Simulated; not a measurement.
# Optical spectrum of ReS2, level by level

Aim: to see which settings the spectrum of ReS2 depends on, and what each costs.

Main program and level: unnamed code; DFT, PBEsol, plane-wave PAW, default files, scalar-relativistic, independent-particle optical response without local fields.

Most raw output is cut from this account.

## Step 1: The structure

The cell holds 24 atoms: 8 Re and 16 S. Its edges and angles: a = 6.400 Å, b = 6.503 Å, c = 13.267 Å, α = 76.9°, β = 89.4°, γ = 61.1°.

## Step 2: Spectrum

The spectrum is a sum over vertical transitions between filled and empty bands at the fixed density, so many empty bands are needed.

Input file input.yaml:

```yaml
crystal:
  lattice:
    - [6.3995039791, 0.0, 0.0]
    - [3.1426413637, 5.6935693714, 0.0]
    - [0.1305521424, 3.3696191671, 12.8315308731]
  atoms:
    - { symbol: Re, position: [0.23791434, 0.96114634, 0.7513326] }
    - { symbol: Re, position: [0.7396055, 0.46415308, 0.25060946] }
    - { symbol: Re, position: [0.2603945, 0.53584692, 0.74939054] }
    - { symbol: Re, position: [0.81179443, 0.93427174, 0.75408355] }
    - { symbol: Re, position: [0.68651911, 0.56272253, 0.74663582] }
    - { symbol: Re, position: [0.76208566, 0.03885366, 0.2486674] }
    - { symbol: Re, position: [0.31348089, 0.43727747, 0.25336418] }
    - { symbol: Re, position: [0.18820557, 0.06572826, 0.24591645] }
    - { symbol: S, position: [0.8988384, 0.7166699, 0.62895414] }
    - { symbol: S, position: [0.40051432, 0.21957866, 0.12829888] }
    - { symbol: S, position: [0.6406834, 0.23183327, 0.38504228] }
    - { symbol: S, position: [0.86099678, 0.27108808, 0.11429109] }
    - { symbol: S, position: [0.40719242, 0.20749476, 0.65804174] }
    - { symbol: S, position: [0.09110093, 0.28952582, 0.84267006] }
    - { symbol: S, position: [0.59280758, 0.79250524, 0.34195826] }
    - { symbol: S, position: [0.1011616, 0.2833301, 0.37104586] }
    - { symbol: S, position: [0.86807674, 0.24368232, 0.64514213] }
    - { symbol: S, position: [0.63018619, 0.2533939, 0.85554758] }
    - { symbol: S, position: [0.13192326, 0.75631768, 0.35485787] }
    - { symbol: S, position: [0.3593166, 0.76816673, 0.61495772] }
    - { symbol: S, position: [0.13900322, 0.72891192, 0.88570891] }
    - { symbol: S, position: [0.36981381, 0.7466061, 0.14445242] }
    - { symbol: S, position: [0.59948568, 0.78042134, 0.87170112] }
    - { symbol: S, position: [0.90889907, 0.71047418, 0.15732994] }
kpoints:
  mp_grid: { grid: [4, 4, 2] }
scf:
  occupations: { method: fixed }
hamiltonian:
  xc: pbesol
  pseudopotentials: { kind: paw }
output:
  optics:
    e_range: [0, 12]
    de: 0.05
    sigma: 0.1
    nscf_kmesh: { grid: [4, 4, 2] }
    bands: { spectra_wanted_up_to: 12 }
```

On the command line:

```bash
dft run input.yaml --threads 8 --pin off --max-ram 16384MiB --backend cpu --events-out ev --progress --plain --runs-dir out
```

Wall time 10 min (8 threads of Arm Neoverse V1, shared host); peak memory 7.6 GiB.

Read-outs, printed or worked out from the files:

```
electronic dielectric constant ε∞, mean over x, y and z (by symmetry where fewer were run)                                                          : 13.05
absorption onset, first axis (α over 10⁴ cm⁻¹, or the direct gap if that lies higher)                                                               : 1.524 eV
main peak of Im epsilon, first axis                                                                                                                 : 2.284 eV
photocurrent from vertical transitions in a film 500 nm thick on a perfect mirror (two passes), AM1.5G, no front reflection, all carriers collected : 35.43 mA/cm²
least direct gap on the mesh                                                                                                                        : 1.272 eV
bands summed                                                                                                                                        : 226
spectra valid up to                                                                                                                                 : 16.25 eV
program's estimate of the k-sum error in Im epsilon                                                                                                 : 0.14 %
electrons in the f-sum                                                                                                                              : 163.0
```

Im ε against photon energy; read off at these points:

```csv
photon energy (eV),E ∥ x,E ∥ y,E ∥ z
1.00,0,1.5e-4,0
1.50,0.434,2.93,0.372
2.00,13.3,9.81,1.26
2.30,21.3,17.6,2.05
2.50,19.6,17.1,3.14
2.70,18.0,17.9,3.27
3.00,16.3,16.0,2.80
3.50,14.2,12.2,2.91
4.00,12.0,16.8,4.92
4.20,15.9,17.7,5.95
4.25,16.4,17.6,5.77
4.50,15.6,15.3,5.56
5.00,12.2,13.7,6.27
5.50,9.47,9.34,8.53
6.00,9.05,7.69,16.0
6.50,6.98,6.65,11.3
7.00,4.80,5.78,8.79
7.50,4.65,5.40,7.40
8.00,4.91,4.66,6.21
8.50,4.26,4.23,6.23
9.00,3.77,4.03,6.43
9.50,3.84,3.86,7.45
10.00,3.59,3.63,6.70
10.50,3.69,3.80,6.14
11.00,3.61,3.70,5.29
11.50,3.67,3.54,4.40
12.00,3.82,3.22,3.74
```

## Step 3: Functional r2SCAN

The geometry of step 2 again, with the functional and the cutoff changed.

One rung up from the GGA: a meta-GGA.

This step: DFT, r2SCAN, plane-wave PAW, default files, scalar-relativistic, independent-particle optical response without local fields.

input.yaml: that of step 2 with these lines changed.

```diff
@@ -35,3 +35,3 @@
 hamiltonian:
-  xc: pbesol
+  xc: r2scan
   pseudopotentials: { kind: paw }
```

Total energies of two functionals don't compare. The cutoff isn't typed and follows the default for these files.

Run time: 14 min. Hardware: 8 threads; peak memory 9 GiB.

This step gave:

| Quantity | Value |
| --- | --- |
| electronic dielectric constant ε∞, mean over x, y and z (by symmetry where fewer were run) | 11.80 |
| absorption onset, first axis (α over 10⁴ cm⁻¹, or the direct gap if that lies higher) | 1.670 eV |
| main peak of Im epsilon, first axis | 2.446 eV |
| photocurrent from vertical transitions in a film 500 nm thick on a perfect mirror (two passes), AM1.5G, no front reflection, all carriers collected | 32.03 mA/cm² |
| least direct gap on the mesh | 1.384 eV |
| spectra valid up to | 17.23 eV |
| electrons in the f-sum | 170.3 |

The runs together, line E ∥ x. Table of Im ε, E ∥ x by photon energy; read off at these points:

```csv
photon energy (eV),base run,functional r2SCAN
1.00,0,0
1.50,0.434,0.166
2.00,13.3,9.17
2.30,21.3,18.2
2.50,19.6,19.8
3.00,16.3,14.6
3.50,14.2,14.8
4.00,12.0,11.0
4.25,16.4,10.1
4.50,15.6,14.0
5.00,12.2,15.1
5.50,9.47,11.2
6.00,9.05,8.47
6.50,6.98,7.33
7.00,4.80,5.86
7.50,4.65,4.13
8.00,4.91,4.35
8.50,4.26,4.34
9.00,3.77,3.97
9.50,3.84,3.58
10.00,3.59,3.46
10.50,3.69,3.56
11.00,3.61,3.54
11.50,3.67,3.49
12.00,3.82,3.57
```

ε∞ goes from 13.0 to 11.8, the least direct gap goes from 1.27 to 1.38 eV, the onset goes from 1.52 to 1.67 eV and the main peak goes from 2.28 to 2.45 eV, at 1.4 times the base run's time.

## Step 4: Functional LDA

The cell stays as it is, so only the potential changes with the functional.

This step: DFT, LDA, plane-wave PAW, default files, scalar-relativistic, independent-particle optical response without local fields.

input.yaml: that of step 3 with these lines changed.

```diff
@@ -35,3 +35,3 @@
 hamiltonian:
-  xc: r2scan
+  xc: lda
   pseudopotentials: { kind: paw }
```

Wall time 9.9 min (8 threads); peak memory 7.6 GiB.

Read-outs, printed or worked out from the files:

* electronic dielectric constant ε∞, mean over x, y and z (by symmetry where fewer were run): 13.25
* absorption onset, first axis (α over 10⁴ cm⁻¹, or the direct gap if that lies higher): 1.512 eV
* main peak of Im epsilon, first axis: 2.282 eV
* photocurrent from vertical transitions in a film 500 nm thick on a perfect mirror (two passes), AM1.5G, no front reflection, all carriers collected: 35.87 mA/cm²
* least direct gap on the mesh: 1.260 eV
* spectra valid up to: 16.19 eV
* program's estimate of the k-sum error in Im epsilon: 0.13 %
* electrons in the f-sum: 162.4

The runs together, line E ∥ x. The Im ε, E ∥ x by photon energy; read off at these points:

```csv
photon energy (eV),base run,functional LDA
1.000,0,0
1.250,0.0611,0.0698
1.500,0.434,0.509
1.750,5.20,5.81
2.000,13.3,14.0
2.250,21.2,21.6
2.300,21.3,21.6
2.500,19.6,19.7
2.750,17.4,17.2
3.000,16.3,16.5
3.250,16.4,16.8
3.500,14.2,14.1
3.750,13.5,13.6
4.000,12.0,12.8
4.250,16.4,16.7
4.500,15.6,15.7
4.750,15.8,15.4
5.000,12.2,12.3
5.250,11.2,10.9
5.500,9.47,9.23
5.750,9.66,9.88
6.000,9.05,8.94
6.250,8.09,7.93
6.500,6.98,6.75
6.750,5.74,5.59
7.000,4.80,4.81
7.250,5.14,5.09
7.500,4.65,4.64
7.750,4.94,4.93
8.000,4.91,4.85
8.250,4.61,4.48
8.500,4.26,4.22
8.750,4.03,3.98
9.000,3.77,3.72
9.250,3.66,3.70
9.500,3.84,3.88
9.750,3.86,3.77
10.000,3.59,3.55
10.250,3.70,3.68
10.500,3.69,3.54
10.750,3.62,3.56
11.000,3.61,3.58
11.250,3.72,3.63
11.500,3.67,3.60
11.750,3.72,3.69
12.000,3.82,3.77
```

ε∞ goes from 13.0 to 13.3, the least direct gap goes from 1.27 to 1.26 eV, the onset goes from 1.52 to 1.51 eV and the main peak stays at 2.28 eV, at about the same cost.

## Step 5: Static response with local fields, r2SCAN

Perturbation theory gives the static response with local fields and the functional's kernel, and it needs no empty bands.

This step: DFT, r2SCAN, plane-wave PAW, default files, scalar-relativistic, static field response by perturbation theory with local fields.

input.yaml: that of step 4 with these lines changed.

```diff
@@ -35,10 +35,4 @@
 hamiltonian:
-  xc: lda
+  xc: r2scan
   pseudopotentials: { kind: paw }
-output:
-  optics:
-    e_range: [0, 12]
-    de: 0.05
-    sigma: 0.1
-    nscf_kmesh: { grid: [4, 4, 2] }
-    bands: { spectra_wanted_up_to: 12 }
+dielectric: {}
```

Elapsed: 22 min, on 8 threads; peak memory 11 GiB.

Numbers from this step:

```
electronic dielectric constant ε∞, mean over x, y and z (by symmetry where fewer were run) : 10.23
```

ε∞ with local fields:

```
13.59 -0.18 -0.08
-0.18 12.53 -0.17
-0.08 -0.17  4.57
```

Diagonal elements. Born, by row:

```csv
atom,Z*xx (e),Z*yy (e),Z*zz (e)
Re1,-0.314,0.562,-0.257
Re2,-0.313,0.558,-0.254
Re3,-0.313,0.558,-0.254
Re4,-1.238,-0.241,-0.227
Re5,-1.233,-0.238,-0.225
Re6,-0.314,0.562,-0.257
Re7,-1.233,-0.238,-0.225
Re8,-1.238,-0.241,-0.227
S9,0.79,0.39,0.2
S10,0.792,0.392,0.202
S11,0.364,0.423,0.263
S12,0.366,0.425,0.266
S13,-0.175,-0.701,-0.033
S14,-0.177,-0.701,-0.034
S15,-0.175,-0.701,-0.033
S16,0.79,0.39,0.2
S17,0.569,-0.434,0.049
S18,0.569,-0.435,0.05
S19,0.569,-0.434,0.049
S20,0.364,0.423,0.263
S21,0.366,0.425,0.266
S22,0.569,-0.435,0.05
S23,0.792,0.392,0.202
S24,-0.177,-0.701,-0.034
```

The principal values of the ε∞ with local fields are 4.56, 12.50 and 13.62.

## Step 6: Runs side by side

Missteps, static runs and runs along another axis are left out of this table.

Times are for 8 threads of Arm Neoverse V1, shared host. The series side by side:

```csv
no.,run,"electronic dielectric constant ε∞, mean over x, y and z (by symmetry where fewer were run)","absorption onset, first axis (α over 10⁴ cm⁻¹, or the direct gap if that lies higher) (eV)",least direct gap on the mesh (eV),"main peak of Im epsilon, first axis (eV)",time,memory (GiB)
1,spectrum,13.05,1.524,1.272,2.284,10 min,7.6
2,functional r2SCAN,11.80,1.670,1.384,2.446,14 min,9.0
3,functional LDA,13.25,1.512,1.260,2.282,9.9 min,7.6
```

## Step 7: Results

- electronic dielectric constant ε∞, mean over x, y and z (by symmetry where fewer were run) (independent particles): 13.0
- absorption onset, first axis (α over 10⁴ cm⁻¹, or the direct gap if that lies higher): 1.52 eV
- main peak of Im epsilon, first axis: 2.28 eV
- photocurrent from vertical transitions in a film 500 nm thick on a perfect mirror (two passes), AM1.5G, no front reflection, all carriers collected: 35.4 mA/cm²
- electronic dielectric constant ε∞, mean over x, y and z (by symmetry where fewer were run) (static response with local fields, r2SCAN): 10.2

In words: ε∞ moves most in “functional r2SCAN” (-10 %) and “functional LDA” (+2 %). The absorption coefficient passes 10⁴ cm⁻¹ at 1.52 eV, in the infrared, so it absorbs across the visible. Across the runs of step 6 the electronic dielectric constant ε∞, mean over x, y and z (by symmetry where fewer were run) runs from 11.8 (functional r2SCAN) to 13.3 (functional LDA). In the base spectrum excitons and phonon-assisted transitions are missing, and so are local fields; PBEsol gaps are as a rule too small, which pulls the onset down and ε∞ up. In the base run ε includes the program's bounded estimate of what the bands above those summed add. Spin-orbit coupling is left out although heavy atoms are present.

[Logs are printed without paths, hosts, clocks, repeated set-up lines and the standing remarks that a program may print on its own settings, such as how far it seeks lower states.]

[Hosts, paths, dates, database ids (printed as entryN), source tags and the programs' standing remarks are cut or masked in the printed files.]
